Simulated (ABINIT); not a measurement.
# BN (P6_3mc): a self-consistent loop beyond G0W0, cycle by cycle, part 3 of 3

How far does self-consistency move the gap of BN (P6_3mc)?

ABINIT 10.8.3; PBEsol and many-body steps on it, plane waves. Known limits of the many-body steps: not at the basis limit; coarse k mesh.

So far. Step 11 (QSGW, cycle 3): Against the cycle before, the gap moves by +0.073 eV.

The database entry behind the starting cell has ideal inner coordinates that were not refined, so it need not match the best structure at ambient conditions.

## (14) QSGW, cycle 4

This step: QSGW on PBEsol, plane waves, norm-conserving pseudopotentials.

File run.abi:

```
acell 3*1.0 Angstrom
rprim 
  2.536000000002 -0.000000000000 0.000000000000
  -1.268000000000 2.196240423999 0.000000000000
  0.000000000000 0.000000000000 4.199000000000
ntypat 2
znucl 5 7
natom 4
typat 1 1 2 2
xred 
  0.666666666667 0.333333333333 0.000000000000
  0.333333333333 0.666666666667 0.500000000000
  0.666666666667 0.333333333333 0.375000000000
  0.333333333333 0.666666666667 0.875000000000
pp_dirpath "pseudos"
pseudos "B.upf, N.upf"
ecut 36
ngkpt 3 3 2
nshiftk 1
shiftk 0 0 0
kptopt 1
chksymbreak 0
istwfk *1
occopt 1
irdwfk 1
optdriver 4
nband 17
gwcalctyp 28
ecutsigx 36
symsigma 0
nkptgw 6
kptgw 
  0.0000000000 0.0000000000 0.0000000000
  0.3333333333 0.0000000000 0.0000000000
  0.3333333333 0.3333333333 0.0000000000
  0.0000000000 0.0000000000 0.5000000000
  0.3333333333 0.0000000000 0.5000000000
  0.3333333333 0.3333333333 0.5000000000
bdgw 
  1 16
  1 16
  1 16
  1 16
  1 16
  1 16
ecuteps 3.2
irdscr 1
ppmodel 1
irdqps 1
rhoqpmix 0.3
indata_prefix "in"
outdata_prefix "out"
tmpdata_prefix "tmp"
```

The run is started by

```sh
$ OMP_NUM_THREADS=1 mpirun -n 4 abinit run.abi > log
```

Numbers of over 12 decimals in the logs are rounded to 6 here.

What it wrote:

```text
.Version 10.8.3 of ABINIT. v10.8.2 released Aug 2026.

 Symmetries : space group P6_3 m c (#186); Bravais hP (primitive hexag.)
[... echo of the input left out ...]
== DATASET  1 ==================================================================
-   mpi_nproc: 4, omp_nthreads: 1 (-1 if OMP is not activated)

--- !DatasetInfo
iteration_state: {dtset: 1, }
dimensions: {natom: 4, nkpt: 6, mband: 17, nsppol: 1, nspinor: 1, nspden: 1, mpw: 1677, }
cutoff_energies: {ecut:  36.0, pawecutdg:  -1.0, }
[...]
.  kptgw no:  4; Maximum DeltaE = (  -0.084  -0.004) for band index:  2
.  kptgw no:  5; Maximum DeltaE = (  -0.013   0.024) for band index:  1
.  kptgw no:  6; Maximum DeltaE = (   0.015   0.025) for band index:  1

== END DATASET(S) ==============================================================
================================================================================

 -outvars: echo values of variables after computation  --------
           etotal      0.0000000000E+00
            nband          17
             nkpt           6
          spgroup         186
 [... the other variables as echoed above ...]

 Calculation completed.
```

Run time: 18 s. Hardware: 4 MPI ranks of AMD EPYC 7571, shared host; peak memory 0.51 GiB.

This step gave:

```
quasiparticle gap on the mesh                         : 7.570 eV
gap of the density functional on the mesh             : 5.041 eV
k of the valence top                                  : 0, 0, 0
k of the conduction bottom                            : 0.3333, 0.3333, 0
least direct quasiparticle gap on the computed points : 11.66 eV
```

Against the cycle before, the gap moves by −0.007 eV.

## (15) Screening, 3×3×2 mesh, 17 bands, screening to 87.1 eV

This step: RPA screening on PBEsol, plane waves, norm-conserving pseudopotentials.

File run.abi:

```
acell 3*1.0 Angstrom
rprim 
  2.536000000002 -0.000000000000 0.000000000000
  -1.268000000000 2.196240423999 0.000000000000
  0.000000000000 0.000000000000 4.199000000000
ntypat 2
znucl 5 7
natom 4
typat 1 1 2 2
xred 
  0.666666666667 0.333333333333 0.000000000000
  0.333333333333 0.666666666667 0.500000000000
  0.666666666667 0.333333333333 0.375000000000
  0.333333333333 0.666666666667 0.875000000000
pp_dirpath "pseudos"
pseudos "B.upf, N.upf"
ecut 36
ngkpt 3 3 2
nshiftk 1
shiftk 0 0 0
kptopt 1
chksymbreak 0
istwfk *1
occopt 1
irdwfk 1
optdriver 3
nband 17
ecuteps 3.2
inclvkb 2
awtr 1
symchi 1
gwcalctyp 28
mbpt_sciss 3.314 eV
nqptdm 1
qptdm 
  0 0 0
indata_prefix "in"
outdata_prefix "out"
tmpdata_prefix "tmp"
```

What it wrote:

```text
.Version 10.8.3 of ABINIT. v10.8.2 released Aug 2026.

 Symmetries : space group P6_3 m c (#186); Bravais hP (primitive hexag.)
[... echo of the input left out ...]
== DATASET  1 ==================================================================
-   mpi_nproc: 4, omp_nthreads: 1 (-1 if OMP is not activated)

--- !DatasetInfo
iteration_state: {dtset: 1, }
dimensions: {natom: 4, nkpt: 6, mband: 17, nsppol: 1, nspinor: 1, nspden: 1, mpw: 1677, }
cutoff_energies: {ecut:  36.0, pawecutdg:  -1.0, }
[...]
[... chi0 elements left out ...]
 For q-point:  0.000010 0.000020 0.000030
  dielectric constant =   4.2783
  dielectric constant without local fields =   4.3731

  Average fulfillment of the sum rule on Im[epsilon] for q-point    1 :     29.75  [%]
[... wings left out ...]
== END DATASET(S) ==============================================================
================================================================================

 -outvars: echo values of variables after computation  --------
           etotal      0.0000000000E+00
            nband          17
             nkpt           6
          spgroup         186
 [... the other variables as echoed above ...]

 Calculation completed.
```

The job ended after 6 s (4 MPI ranks; peak memory 0.21 GiB).

Numbers from this step:

```
ε∞ with local fields, on this mesh, along the program's q direction : 4.278
the same without local fields                                       : 4.373
plasma frequency                                                    : 30.71 eV
plane waves in the screening matrix                                 : 37
```

This screening uses the functional's bands under a rigid shift, the mean opening of the cycle before.

## (16) Screening, 3×3×2 mesh, 17 bands, screening to 87.1 eV

This step: RPA screening on PBEsol from quasiparticle energies and orbitals, plane waves, norm-conserving pseudopotentials.

Edit run.abi of step 15 so:

```diff
@@ -31,7 +31,11 @@
 symchi 1
+irdqps 1
 gwcalctyp 28
-mbpt_sciss 3.314 eV
-nqptdm 1
+nqptdm 5
 qptdm 
-  0 0 0
+  0.3333333333 0.0000000000 0.0000000000
+  0.3333333333 0.3333333333 0.0000000000
+  0.0000000000 0.0000000000 0.5000000000
+  0.3333333333 0.0000000000 0.5000000000
+  0.3333333333 0.3333333333 0.5000000000
 indata_prefix "in"
```

File mrgscr.stdin:

```
2
merged
q0_SCR
out_SCR
1
```

The run is started by

```sh
$ OMP_NUM_THREADS=1 mpirun -n 4 abinit run.abi > log; mrgscr < mrgscr.stdin
```

What it wrote:

```text
.Version 10.8.3 of ABINIT. v10.8.2 released Aug 2026.

 Symmetries : space group P6_3 m c (#186); Bravais hP (primitive hexag.)
[... echo of the input left out ...]
== DATASET  1 ==================================================================
-   mpi_nproc: 4, omp_nthreads: 1 (-1 if OMP is not activated)

--- !DatasetInfo
iteration_state: {dtset: 1, }
dimensions: {natom: 4, nkpt: 6, mband: 17, nsppol: 1, nspinor: 1, nspden: 1, mpw: 1677, }
cutoff_energies: {ecut:  36.0, pawecutdg:  -1.0, }
[...]
q-point number  1        q = ( 0.333333, 0.000000, 0.000000) [r.l.u.]
--------------------------------------------------------------------------------
[... chi0 elements left out ...]
  Average fulfillment of the sum rule on Im[epsilon] for q-point    2 :     46.16  [%]

--------------------------------------------------------------------------------
  q-point number  2        q = ( 0.333333, 0.333333, 0.000000) [r.l.u.]
--------------------------------------------------------------------------------
[... chi0 elements left out ...]
  Average fulfillment of the sum rule on Im[epsilon] for q-point    3 :     34.28  [%]

 [... 3 further q-points ...]
```

Elapsed: 5 s, on 4 MPI ranks; peak memory 0.2 GiB.

Numbers from this step:

```
plasma frequency                    : 30.71 eV
plane waves in the screening matrix : 37
```

This screening reads the quasiparticle levels of the cycle before.

## (17) QSGW, cycle 5

This step: QSGW on PBEsol, plane waves, norm-conserving pseudopotentials.

Edit run.abi of step 16 so:

```diff
@@ -25,12 +25,10 @@
 irdwfk 1
-optdriver 3
+optdriver 4
 nband 17
-ecuteps 3.2
-inclvkb 2
-awtr 1
-symchi 1
-irdqps 1
 gwcalctyp 28
-nqptdm 5
-qptdm 
+ecutsigx 36
+symsigma 0
+nkptgw 6
+kptgw 
+  0.0000000000 0.0000000000 0.0000000000
   0.3333333333 0.0000000000 0.0000000000
@@ -40,2 +38,14 @@
   0.3333333333 0.3333333333 0.5000000000
+bdgw 
+  1 16
+  1 16
+  1 16
+  1 16
+  1 16
+  1 16
+ecuteps 3.2
+irdscr 1
+ppmodel 1
+irdqps 1
+rhoqpmix 0.3
 indata_prefix "in"
```

The run is started by

```sh
$ OMP_NUM_THREADS=1 mpirun -n 4 abinit run.abi > log
```

What it wrote:

```text
.Version 10.8.3 of ABINIT. v10.8.2 released Aug 2026.

 Symmetries : space group P6_3 m c (#186); Bravais hP (primitive hexag.)
[... echo of the input left out ...]
== DATASET  1 ==================================================================
-   mpi_nproc: 4, omp_nthreads: 1 (-1 if OMP is not activated)

--- !DatasetInfo
iteration_state: {dtset: 1, }
dimensions: {natom: 4, nkpt: 6, mband: 17, nsppol: 1, nspinor: 1, nspden: 1, mpw: 1677, }
cutoff_energies: {ecut:  36.0, pawecutdg:  -1.0, }
[...]
.  kptgw no:  4; Maximum DeltaE = (   0.054  -0.000) for band index:  1
.  kptgw no:  5; Maximum DeltaE = (   0.013   0.008) for band index:  2
.  kptgw no:  6; Maximum DeltaE = (   0.007   0.030) for band index:  2

== END DATASET(S) ==============================================================
================================================================================

 -outvars: echo values of variables after computation  --------
           etotal      0.0000000000E+00
            nband          17
             nkpt           6
          spgroup         186
 [... the other variables as echoed above ...]

 Calculation completed.
```

Wall time 14 s (4 MPI ranks); peak memory 0.48 GiB.

This step gave:

| Item | Value |
| --- | --- |
| quasiparticle gap on the mesh | 7.549 eV |
| gap of the density functional on the mesh | 5.041 eV |
| k of the valence top | 0, 0, 0 |
| k of the conduction bottom | 0.3333, 0.3333, 0 |
| least direct quasiparticle gap on the computed points | 11.64 eV |

Against the cycle before, the gap moves by −0.021 eV.

## (18) Screening, 3×3×2 mesh, 17 bands, screening to 87.1 eV

This step: RPA screening on PBEsol, plane waves, norm-conserving pseudopotentials.

File run.abi:

```
acell 3*1.0 Angstrom
rprim 
  2.536000000002 -0.000000000000 0.000000000000
  -1.268000000000 2.196240423999 0.000000000000
  0.000000000000 0.000000000000 4.199000000000
ntypat 2
znucl 5 7
natom 4
typat 1 1 2 2
xred 
  0.666666666667 0.333333333333 0.000000000000
  0.333333333333 0.666666666667 0.500000000000
  0.666666666667 0.333333333333 0.375000000000
  0.333333333333 0.666666666667 0.875000000000
pp_dirpath "pseudos"
pseudos "B.upf, N.upf"
ecut 36
ngkpt 3 3 2
nshiftk 1
shiftk 0 0 0
kptopt 1
chksymbreak 0
istwfk *1
occopt 1
irdwfk 1
optdriver 3
nband 17
ecuteps 3.2
inclvkb 2
awtr 1
symchi 1
gwcalctyp 28
mbpt_sciss 3.299 eV
nqptdm 1
qptdm 
  0 0 0
indata_prefix "in"
outdata_prefix "out"
tmpdata_prefix "tmp"
```

What it wrote:

```text
.Version 10.8.3 of ABINIT. v10.8.2 released Aug 2026.

 Symmetries : space group P6_3 m c (#186); Bravais hP (primitive hexag.)
[... echo of the input left out ...]
== DATASET  1 ==================================================================
-   mpi_nproc: 4, omp_nthreads: 1 (-1 if OMP is not activated)

--- !DatasetInfo
iteration_state: {dtset: 1, }
dimensions: {natom: 4, nkpt: 6, mband: 17, nsppol: 1, nspinor: 1, nspden: 1, mpw: 1677, }
cutoff_energies: {ecut:  36.0, pawecutdg:  -1.0, }
[...]
[... chi0 elements left out ...]
 For q-point:  0.000010 0.000020 0.000030
  dielectric constant =   4.2815
  dielectric constant without local fields =   4.3764

  Average fulfillment of the sum rule on Im[epsilon] for q-point    1 :     29.73  [%]
[... wings left out ...]
== END DATASET(S) ==============================================================
================================================================================

 -outvars: echo values of variables after computation  --------
           etotal      0.0000000000E+00
            nband          17
             nkpt           6
          spgroup         186
 [... the other variables as echoed above ...]

 Calculation completed.
```

Elapsed: 4.5 s, on 4 MPI ranks; peak memory 0.21 GiB.

This step gave:

| Quantity | Value |
| --- | --- |
| ε∞ with local fields, on this mesh, along the program's q direction | 4.282 |
| the same without local fields | 4.376 |
| plasma frequency | 30.71 eV |
| plane waves in the screening matrix | 37 |

This screening uses the functional's bands under a rigid shift, the mean opening of the cycle before.

## (19) Screening, 3×3×2 mesh, 17 bands, screening to 87.1 eV

This step: RPA screening on PBEsol from quasiparticle energies and orbitals, plane waves, norm-conserving pseudopotentials.

Edit run.abi of step 18 so:

```diff
@@ -31,7 +31,11 @@
 symchi 1
+irdqps 1
 gwcalctyp 28
-mbpt_sciss 3.299 eV
-nqptdm 1
+nqptdm 5
 qptdm 
-  0 0 0
+  0.3333333333 0.0000000000 0.0000000000
+  0.3333333333 0.3333333333 0.0000000000
+  0.0000000000 0.0000000000 0.5000000000
+  0.3333333333 0.0000000000 0.5000000000
+  0.3333333333 0.3333333333 0.5000000000
 indata_prefix "in"
```

mrgscr.stdin is that of step 16.

The run is started by

```sh
$ OMP_NUM_THREADS=1 mpirun -n 4 abinit run.abi > log; mrgscr < mrgscr.stdin
```

What it wrote:

```text
.Version 10.8.3 of ABINIT. v10.8.2 released Aug 2026.

 Symmetries : space group P6_3 m c (#186); Bravais hP (primitive hexag.)
[... echo of the input left out ...]
== DATASET  1 ==================================================================
-   mpi_nproc: 4, omp_nthreads: 1 (-1 if OMP is not activated)

--- !DatasetInfo
iteration_state: {dtset: 1, }
dimensions: {natom: 4, nkpt: 6, mband: 17, nsppol: 1, nspinor: 1, nspden: 1, mpw: 1677, }
cutoff_energies: {ecut:  36.0, pawecutdg:  -1.0, }
[...]
q-point number  1        q = ( 0.333333, 0.000000, 0.000000) [r.l.u.]
--------------------------------------------------------------------------------
[... chi0 elements left out ...]
  Average fulfillment of the sum rule on Im[epsilon] for q-point    2 :     46.18  [%]

--------------------------------------------------------------------------------
  q-point number  2        q = ( 0.333333, 0.333333, 0.000000) [r.l.u.]
--------------------------------------------------------------------------------
[... chi0 elements left out ...]
  Average fulfillment of the sum rule on Im[epsilon] for q-point    3 :     34.29  [%]

 [... 3 further q-points ...]
```

Elapsed: 4.8 s, on 4 MPI ranks; peak memory 0.2 GiB.

This step gave:

```
plasma frequency                    : 30.71 eV
plane waves in the screening matrix : 37
```

This screening reads the quasiparticle levels of the cycle before.

## (20) QSGW, cycle 6

This step: QSGW on PBEsol, plane waves, norm-conserving pseudopotentials.

Edit run.abi of step 19 so:

```diff
@@ -25,12 +25,10 @@
 irdwfk 1
-optdriver 3
+optdriver 4
 nband 17
-ecuteps 3.2
-inclvkb 2
-awtr 1
-symchi 1
-irdqps 1
 gwcalctyp 28
-nqptdm 5
-qptdm 
+ecutsigx 36
+symsigma 0
+nkptgw 6
+kptgw 
+  0.0000000000 0.0000000000 0.0000000000
   0.3333333333 0.0000000000 0.0000000000
@@ -40,2 +38,14 @@
   0.3333333333 0.3333333333 0.5000000000
+bdgw 
+  1 16
+  1 16
+  1 16
+  1 16
+  1 16
+  1 16
+ecuteps 3.2
+irdscr 1
+ppmodel 1
+irdqps 1
+rhoqpmix 0.3
 indata_prefix "in"
```

The run is started by

```sh
$ OMP_NUM_THREADS=1 mpirun -n 4 abinit run.abi > log
```

What it wrote:

```text
.Version 10.8.3 of ABINIT. v10.8.2 released Aug 2026.

 Symmetries : space group P6_3 m c (#186); Bravais hP (primitive hexag.)
[... echo of the input left out ...]
== DATASET  1 ==================================================================
-   mpi_nproc: 4, omp_nthreads: 1 (-1 if OMP is not activated)

--- !DatasetInfo
iteration_state: {dtset: 1, }
dimensions: {natom: 4, nkpt: 6, mband: 17, nsppol: 1, nspinor: 1, nspden: 1, mpw: 1677, }
cutoff_energies: {ecut:  36.0, pawecutdg:  -1.0, }
[...]
.  kptgw no:  4; Maximum DeltaE = (   0.003   0.023) for band index:  1
.  kptgw no:  5; Maximum DeltaE = (   0.019   0.010) for band index:  1
.  kptgw no:  6; Maximum DeltaE = (   0.012   0.011) for band index:  1

== END DATASET(S) ==============================================================
================================================================================

 -outvars: echo values of variables after computation  --------
           etotal      0.0000000000E+00
            nband          17
             nkpt           6
          spgroup         186
 [... the other variables as echoed above ...]

 Calculation completed.
```

Run time: 23 s. Hardware: 4 MPI ranks; peak memory 0.54 GiB; 92 s of CPU time.

Numbers from this step:

```
quasiparticle gap on the mesh                         : 7.534 eV
gap of the density functional on the mesh             : 5.041 eV
k of the valence top                                  : 0, 0, 0
k of the conduction bottom                            : 0.3333, 0.3333, 0
least direct quasiparticle gap on the computed points : 11.63 eV
```

Against the cycle before, the gap moves by −0.015 eV.

## (21) The runs together

Times are wall times on 4 MPI ranks of AMD EPYC 7571, shared host, good to a factor of about two. A run's time includes the screening step that it read.

| run | mesh | bands | screening cutoff (eV) | DFT gap (eV) | gap on the mesh (eV) | direct (eV) | ε∞ used | time |
| --- | --- | --- | --- | --- | --- | --- | --- | --- |
| G0W0 | 3×3×2 | 17 | 87.1 | 5.041 | 6.878 | 10.902 | 5.17 | 12 s |
| QSGW, cycle 1 | 3×3×2 | 17 | 87.1 | 5.041 | 7.120 | 11.182 | 5.17 | 22 s |
| QSGW, cycle 2 | 3×3×2 | 17 | 87.1 | 5.041 | 7.504 | 11.585 | 4.38 | 28 s |
| QSGW, cycle 3 | 3×3×2 | 17 | 87.1 | 5.041 | 7.577 | 11.659 | 4.29 | 27 s |
| QSGW, cycle 4 | 3×3×2 | 17 | 87.1 | 5.041 | 7.570 | 11.657 | 4.28 | 28 s |
| QSGW, cycle 5 | 3×3×2 | 17 | 87.1 | 5.041 | 7.549 | 11.640 | 4.28 | 25 s |
| QSGW, cycle 6 | 3×3×2 | 17 | 87.1 | 5.041 | 7.534 | 11.627 | 4.28 | 33 s |

## (22) What came out

* G0W0: 6.878 eV
* QSGW, cycle 1: 7.120 eV
* QSGW, cycle 2: 7.504 eV
* QSGW, cycle 3: 7.577 eV
* QSGW, cycle 4: 7.570 eV
* QSGW, cycle 5: 7.549 eV
* QSGW, cycle 6: 7.534 eV
* known limits: not at the basis limit; coarse k mesh

What this shows: Only the bands that the input lists are updated; the others, empty or deep, keep the functional's energies or take a rigid shift. QSGW ends at 7.53 eV, +0.66 eV from G0W0, after 6 cycles that took 2.6 min beside the first screening; the last moved the gap by 0.015 eV. Bands and cutoff are finite, so the gap is not at the basis limit. The miss can reach some tenths of an eV and take either sign; the mesh is an error of its own. The 3×3×2 mesh is coarse for this cell, which bears on the long-range parts of exchange and screening. In the updated screening the q = 0 part is built from Kohn-Sham bands under a rigid shift, the other q from the quasiparticle levels.

[Paths, hosts, dates, memory and timing lines, banners, echoed tables and standing remarks are left out of the program output.]

[Logs are printed without paths, hosts, clocks, repeated set-up lines and the standing remarks that a program may print on its own settings, such as how far it seeks lower states.]

[Runs of the session that timed out or met a known fault of the program may be left out.]

[Hosts, paths, dates, database ids (printed as entryN), source tags and the programs' standing remarks are cut or masked in the printed files.]

[G0W0 gaps are taken among the corrected bands and points alone; a level outside them can change the order at an edge.]

[Where the unnamed code stands beside ABINIT at settings called matched, ABINIT's density can come from a denser mesh and the files from another edition; pairs whose starting gaps differed by over 0.03 eV were left out, so agreement reads better than it is.]
